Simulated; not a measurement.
# The antisite Al_N in AlN (F-43m) at charge 0, part 2 of 2

One charge state (0) of a antisite in AlN (F-43m), run in a cell of 54 host atoms with 1 N taken out and 1 Al put in.

Plane-wave PAW DFT, r2SCAN; relaxation and single points of a defect supercell.

So far: Set-up; Relaxing the atoms, r2SCAN.

### Step 3. Single point

Level of this step: plane-wave PAW DFT, r2SCAN; single point of a neutral defect supercell on the structure relaxed with r2SCAN.

Defect states can disperse in a cell of this size, so the energy is taken again at a 2×2×2 shifted mesh, on the relaxed structure. This run also reports how far each state near the gap is spread, and the spin density at the nuclei.

The sampling is now a 2×2×2 shifted mesh.

Contents of q0_M2.point/input.yaml:

```yaml
crystal:
  checkpoint: "../q0_M2.relax.run"
  host: checkpoint
basis:
  ecutwfc: 500
  xc_grid: 2
hamiltonian:
  xc: r2scan
kpoints:
  mp_grid: { grid: [2, 2, 2], shift: [0.5, 0.5, 0.5] }
magnetization:
  spin_polarized: true
  initial_magnetization: 2
  spin_locking: { lock_magnetization: hard }
scf:
  occupations: { method: fermi_dirac, width: 0.01 }
  max_iter: 80
output:
  forces: true
  eigenvalues: true
  charged_corrections:
    epsilon: 4.64
    static_epsilon: 8.52
    defect_position: [0.416667, 0.416667, 0.416667]
  eigenstates: { localisation: true }
  populations: true
  efg: {}
  band_densities: [{ bands: [v1, v1] }, { bands: [c1, c1] }]
  write_density: true
  write_potential: true
  volumetric_format: npy
checkpoint:
  read: "../q0_M2.relax.run"
  write: "../q0_M2.point.run"
  compress: false
  write_wavefunctions: false
  write_every: 100000
```

On the command line:

```sh
> dft run input.yaml --threads 4 --pin off --max-ram 7536MiB --backend cpu --events-out ev --progress --plain --runs-dir out
```

Numbers of over 12 decimals in the logs are rounded to 6 here.

The program printed:

```text
[...]
crystal.checkpoint: the structure is that of <dir>, a `relax` run, at its step 7: its result, under r2scan at a charge of 0 e; 54 atoms read, 0 with a starting moment; crystal.structure_sha256 for this input is
[...]
Crystal: 54 atoms, lattice volume = 563.217 Å³
Basis set: ecut = 500 eV, 14331 PW (Γ), exchange–correlation on 144×144×144 points (8 copies of the dense FFT grid, shifted against one another)
Bands: 162, of which v1, the nominal top of the filled ones, is band 107 counted from 1 (106 counted from 0)
Symmetry: 1 space group operations
[...]
k-points: 4 of 8 (time reversal used)
[...]
Stability of the state it starts from, as read at its close in the collinear treatment: not read, because the mixer in use, unlike msr1, does not test its closes by its own steps (another_mixer); its run was given moments
Starting moments: Σ|m| = 2 μB on 54 of 54 sites; this step starts from the density that it was given
[...]
SCF iter  12: F=-25210.319193 eV  HF=-25210.319193 eV  |F-HF|=2.52e-9  |Δ(HF+E_count)|=   2.60e-8  Δρ=1.05e-6 (↑9.02e-7 ↓1.05e-6)  dr2=1.93e-8  dr2_τ=9.22e-11  dr2_m=4.76e-10  M=2.000 μB ∫|m|=2.161 μB  ethr=2.72e-11  ⟨swp⟩=7.5  Hψ=6445  notcnv=0
SCF 1 converged in 12 iterations: F = -25210.319193 eV  dr2 = 1.93e-8
[...]
this state was not tested for a lower state beside it, because the mixer in use, unlike msr1, does not test its closes by its own steps (another_mixer; see scf.mixing.algorithm and scf.lower_state_search)
SCF converged after 12 iterations
Magnetization: 2.0000 μB (108.0000 up, 106.0000 down)
Absolute magnetization: 2.1749 μB (∫|ρ↑−ρ↓|, with the PAW one-centre terms)
[...]
Per-site moments (μB) at R_I (Å): [(-2.9693223906253354e-6, 0.779584), (-0.0006603, 0.778360), (0.00381605, 0.760735), [... 51 left out ...]
Free energy (F): -25210.319193 eV
[...]
Internal energy: -25210.319193 eV  (E = F + TS)
E sigma→0 (E₀):  -25210.319193 eV
Fermi energy:    10.156975 (↑ 10.335075, ↓ 10.156975) eV
[...]
--- Forces (eV/Å), atoms counted from 1 ---
  atom   1  Al     0.04732288     0.04389646     0.04496431
  atom   2  N     -0.02272199    -0.01644444    -0.02015828
  [... 9 atoms left out ...]
  atom  12  N     -0.10728067    -0.04342224     0.00156328
  [... 3 atoms left out ...]
  atom  16  N     -0.10921204     0.00451185    -0.04421560
  [... 7 atoms left out ...]
  atom  24  N     -0.04096393    -0.10971556     0.01560835
  [... 2 atoms left out ...]
  atom  27  Al    -0.06935772    -0.00382773     0.00597361
  atom  28  Al     0.01235428    -0.00994982    -0.02172761
  atom  29  Al     0.08830829     0.06154196    -0.01269529
  [... 2 atoms left out ...]
  atom  32  N     -0.04208502     0.01555916    -0.10915492
  atom  33  Al     0.10056767    -0.02513800     0.06820814
  [... 10 atoms left out ...]
  atom  44  N      0.01743991    -0.03340667    -0.10390184
  atom  45  Al    -0.08577539     0.07958413     0.07255494
  [... 9 atoms left out ...]
  max |Σ_I F_I| component: 6.22e-2 eV/Å
--- PAW observables at the nuclei: V_zz in 10²¹ V/m², potentials from the cell's mean, atoms counted from 1 ---
  [... 22 lines on atoms farther from the defect left out ...]
  atom  12  N  V_zz =    +1.166269   η = 0.8352   by run symmetry: allowed
            electrostatic potential = -516.741352 V   contact ρ = 1409.292787 e/Å³   contact ρ_s (e/Å³): all electrons +0.422288, valence +0.487165
  [... 6 lines on atoms farther from the defect left out ...]
  atom  16  N  V_zz =    +1.158688   η = 0.8376   by run symmetry: allowed
[...]
atom  24  N  V_zz =    +1.156070   η = 0.8386   by run symmetry: allowed
[...]
atom  27  Al V_zz =    -1.572911   η = 0.0575   by run symmetry: allowed
[...]
atom  28  Al V_zz =    -8.749458   η = 0.0044   by run symmetry: allowed
[...]
atom  29  Al V_zz =    +1.650178   η = 0.6101   by run symmetry: allowed
[...]
atom  32  N  V_zz =    +1.149047   η = 0.8459   by run symmetry: allowed
[...]
atom  33  Al V_zz =    +1.681897   η = 0.5752   by run symmetry: allowed
[...]
atom  44  N  V_zz =    +1.149625   η = 0.8295   by run symmetry: allowed
[...]
atom  45  Al V_zz =    +1.899074   η = 0.4623   by run symmetry: allowed
[...]
--- Band table (eV; the first three rows and the last of 8) ---
[...]
[... further k-points left out ...]
--- Löwdin populations: 54 sites ---
  site symbol       q [e]    m [muB]
     0     Al      1.8670    -0.0003
     1      N      6.0555    -0.0006
  [... 9 atoms left out ...]
    11      N      6.0515     0.0659
  [... 3 atoms left out ...]
    15      N      6.0516     0.0659
  [... 7 atoms left out ...]
    23      N      6.0513     0.0670
  [... 2 atoms left out ...]
    26     Al      2.1733    -0.0282
    27     Al      3.2966     0.9266
    28     Al      2.0843     0.1600
  [... 2 atoms left out ...]
    31      N      6.0515     0.0668
    32     Al      2.0832     0.1631
  [... 10 atoms left out ...]
    43      N      6.0517     0.0667
    44     Al      2.0774     0.1755
  [... 9 atoms left out ...]
  spilling = 0.008744 (of n_electrons = 214.000000)
--- Band densities, each state counted as filled ---
  window                                       electrons  max residual (eV)  cut levels
  bands: [v1, v1]                    1.000000 + 1.000000             1.7e-4           0
  bands: [c1, c1]                    1.000000 + 1.000000             1.6e-4           0
```

Wall time 2.3 min (4 threads of Arm Neoverse V1, shared host); peak memory 2.9 GiB.

Under r2SCAN at a 2×2×2 shifted mesh the largest force component on this structure is 0.11 eV/Å, so it isn't at rest in these settings.

States next to the filling edge at the first k-point, on the run's own zero (eigenstates.tsv). The participation number counts the atoms that a state is spread over, of 54; bands count from 0.

```
spin  band  energy (eV)  occupation  participation  largest share on  share
down   100        6.471        1.00           25.0               N10   0.09
down   101        6.473        1.00           25.2               N54   0.08
down   102        6.672        1.00           20.0               N52   0.10
down   103        6.673        1.00           20.1               N36   0.11
down   104        6.771        1.00            9.4              Al28   0.29
down   105        9.927        1.00            6.8              Al28   0.32
down   106       10.978        0.00            7.1              Al28   0.31
down   107       10.985        0.00            7.1              Al28   0.31
down   108       11.422        0.00           38.0              Al27   0.07
down   109       11.744        0.00           40.4              Al45   0.06
down   110       11.747        0.00           40.3              Al19   0.06
  up   102        6.436        1.00           26.2               N54   0.08
  up   103        6.658        1.00           19.3               N36   0.11
  up   104        6.659        1.00           19.3               N52   0.10
  up   105        9.469        1.00            6.5              Al28   0.32
  up   106        9.483        1.00            6.6              Al28   0.32
  up   107        9.670        1.00            6.9              Al28   0.31
  up   108       11.404        0.00           38.3              Al27   0.07
  up   109       11.678        0.00           41.6              Al29   0.06
  up   110       11.681        0.00           41.3              Al45   0.06
  up   111       12.060        0.00           33.1              Al27   0.09
  up   112       12.424        0.00           37.5              Al29   0.06
```

Under r2SCAN at the first k-point of a 2×2×2 shifted mesh, the highest filled state is spin down, spread over 7 of 54 atoms, and the lowest empty one, 1.05 eV above it, is spin down, spread over 7 of 54 atoms.

Valence electrons by atom (Löwdin), nearest atoms first, with the excess over far atoms of the same element, which can also hold differences between inequivalent host sites (the log counts sites from 0):

```
atom  distance from the centre (Å)  electrons  excess
Al28                          0.10      3.297   1.423
Al33                          2.21      2.083   0.210
Al29                          2.21      2.084   0.211
Al45                          2.22      2.077   0.204
Al27                          2.29      2.173   0.300
 N16                          3.14      6.052  -0.007
 N12                          3.14      6.051  -0.007
 N32                          3.14      6.052  -0.007
```

The largest moments in the atoms' spheres: Al28 0.23, N24 0.05, N40 0.05, N44 0.05, N32 0.05, N12 0.05 μB.

Isotropic hyperfine couplings from the contact spin densities (Fermi contact term with core polarisation, no dipolar part), the largest:

```
atom  isotope  distance from the centre (Å)  contact spin density (e/Å³)  A (MHz)
Al45     27Al                          2.22                         1.38    119.3
Al33     27Al                          2.21                         1.28    110.6
Al29     27Al                          2.21                         1.25    107.9
Al27     27Al                          2.29                       -0.303    -26.1
Al28     27Al                          0.10                        0.210     18.1
Al19     27Al                          4.76                        0.168     14.5
 Al3     27Al                          4.76                        0.167     14.4
 Al7     27Al                          4.76                        0.167     14.4
 N24      14N                          3.15                        0.429     10.3
 N32      14N                          3.14                        0.428     10.2
```

Spin density in the ac plane at fractional y = 0.417, through the centre, with atoms of N and Al within 0.45 Å of it.

Ten even steps from '0' (-0.01 e/Å³) to '9' (0.15 e/Å³), each cell a mean:
```
00000000000000000000011100
00000000000000000000000000
10000000000000000000000001
21000000001000000000000001
23100000001100000000000000
02331000001100000000000000
01672000001210000000000000
00231000000110000000000000
00000013320000000000000000
00000136752000000000000000
00000136984100000000000000
00000135774100000000000000
00100013421000000010000000
11210001210002210023110000
01110000000025641012111000
00000000000137983100000000
00000000000137984100000000
00000000000023553100000000
00000000000001221000000000
00000000000000000011000000
00000000001000000155100000
00000000001100000157100000
00000000001000000011321000
00000000000000000000121100
```
Columns run along a (9.3 Å), rows up along c (9.3 Å). Atoms in or near the plane, at fractional coordinates: N at (0.08, 0.08), N at (0.07, 0.42), N at (0.08, 0.76), N at (0.42, 0.07), Al at (0.41, 0.41), N at (0.42, 0.76), N at (0.76, 0.08), N at (0.76, 0.42), N at (0.75, 0.75).

Electrostatic potential energy in the ac plane at fractional y = 0.417, through the centre, with atoms of N and Al within 0.45 Å of it. With pseudopotentials it is smooth inside the atoms' cores, unlike the true potential.

Ten even steps from '0' (-50 eV) to '9' (12 eV), each cell a mean:
```
67999976678999876678999866
67899987678999987678999987
88999999888999998888999998
87899999977899999888999999
51379999841389999832699999
60038888850038999830069999
84127877784137877862048878
78768876778778876787678766
67999987778999876678999866
67899998889999987678999986
78999999889999998888999998
88999999777899999978999999
52589998777789999842599999
40049999779878999840059999
73027999878877898872038878
77668888887777887787668767
68999877788878887678999866
67899977789999998777899976
88999988889999999888899998
88899999989999999988999999
63479999854799999843699999
60038999840169999830069999
84016887861027877861038878
78657876777448866787568766
```
Columns run along a (9.3 Å; values clipped at the 3rd and 97th percentile), rows up along c (9.3 Å). Atoms in or near the plane, at fractional coordinates: N at (0.08, 0.08), N at (0.07, 0.42), N at (0.08, 0.76), N at (0.42, 0.07), Al at (0.41, 0.41), N at (0.42, 0.76), N at (0.76, 0.08), N at (0.76, 0.42), N at (0.75, 0.75).

Valence density in the ac plane at fractional y = 0.417, through the centre, with atoms of N and Al within 0.45 Å of it. It is the smooth field of the valence electrons, not physical close to the nuclei.

Ten even steps from '0' (0.1 e/Å³) to '9' (3.5 e/Å³), each cell a mean:
```
00011000001111000000111000
00000000000000000000000000
11000000011000000010000000
33200000133200000132100001
58630000258620000267410001
49972000149962000279841001
25873100026873100147952000
01332100001332100013432000
00010000000000000000110000
00000000000000000000000000
10000000000000000010000000
22100000000000000122100001
57520000000000000257510001
59951000000000000169951001
37973000000000000137962000
12442100000000000012442100
00111000000000000000111000
00000000000000000000000000
00000000000000000000000000
22100000121000000122100001
47620000246310000256410001
48972000159841000269841001
26984100138972000148962000
02343100013652100013542100
```
Columns run along a (9.3 Å), rows up along c (9.3 Å). Atoms in or near the plane, at fractional coordinates: N at (0.08, 0.08), N at (0.07, 0.42), N at (0.08, 0.76), N at (0.42, 0.07), Al at (0.41, 0.41), N at (0.42, 0.76), N at (0.76, 0.08), N at (0.76, 0.42), N at (0.75, 0.75).

From the caveats of place-levels on the r2SCAN run of this state at a 2×2×2 shifted mesh, each cut to its opening words:

- charge 0 (2 μB): its alignment with the host at atomic sites is doubtful: the mean over the far sites moves by +0.1416 eV from their farther parts to their nearer, more than [...]
- charge 0 (2 μB): flagged: stability check not made

### Step 4. What came out

* charge: 0
* total moment: 2.00 μB, locked in the input
* energy gained in the first finished relaxation of this state as set up: 9.63 eV, from the randomly displaced start
* largest displacement from the ideal sites: 0.40 Å
* neighbours of Al28: Al 2.19, Al 2.25, Al 2.25, Al 2.25, N 3.12, N 3.12, N 3.12, N 3.14, N 3.14, N 3.15, N 3.15, N 3.15, N 3.15 Å
* move of Al28 off its site: 0.10 Å
* highest filled state at the first k-point: spin down, spread over 7 of 54 atoms
* lowest empty state at the first k-point: 1.05 eV above it, spin down, spread over 7 of 54 atoms
* largest contact hyperfine coupling: 119 MHz (27Al, Al45)

At charge 0 the cell relaxes by 9.63 eV from its start (a figure that depends in part on that start) in its first finished relaxation; after the last one (r2SCAN) atoms stand up to 0.40 Å from the ideal sites; at the first k-point the highest filled state is spread over 7 of 54 atoms and the lowest empty one lies 1.05 eV above it. place-levels (r2SCAN) holds charge 0 at 2 μB (lowest) and 0 μB (0.17 eV over the lowest), and puts (+1/0) at 2.88 eV (no change of the lowest state) and (0/−1) at 3.72 eV above the valence top, with a gap of 3.93 eV. The energy fell by 9.632 eV from the randomly displaced start; against the sites as typed, Al27 ends farthest off, by 0.40 Å, once the mean shift is taken out. What this leaves open: r2SCAN makes the gap too small and tends to spread out bound carriers; force components of up to 0.11 eV/Å remain in a run at the final settings.

[Logs are printed without paths, hosts, clocks, repeated set-up lines and the standing remarks that a program may print on its own settings, such as how far it seeks lower states.]

[Hosts, paths, dates, database ids (printed as entryN), source tags and the programs' standing remarks are cut or masked in the printed files.]

[A defect's name tells the site on which it was built; relaxed atoms can leave that site.]

[For some hosts the program warned that the k-mesh of the response run may be too coarse for force constants and the static dielectric constant; such warnings are not shown here.]
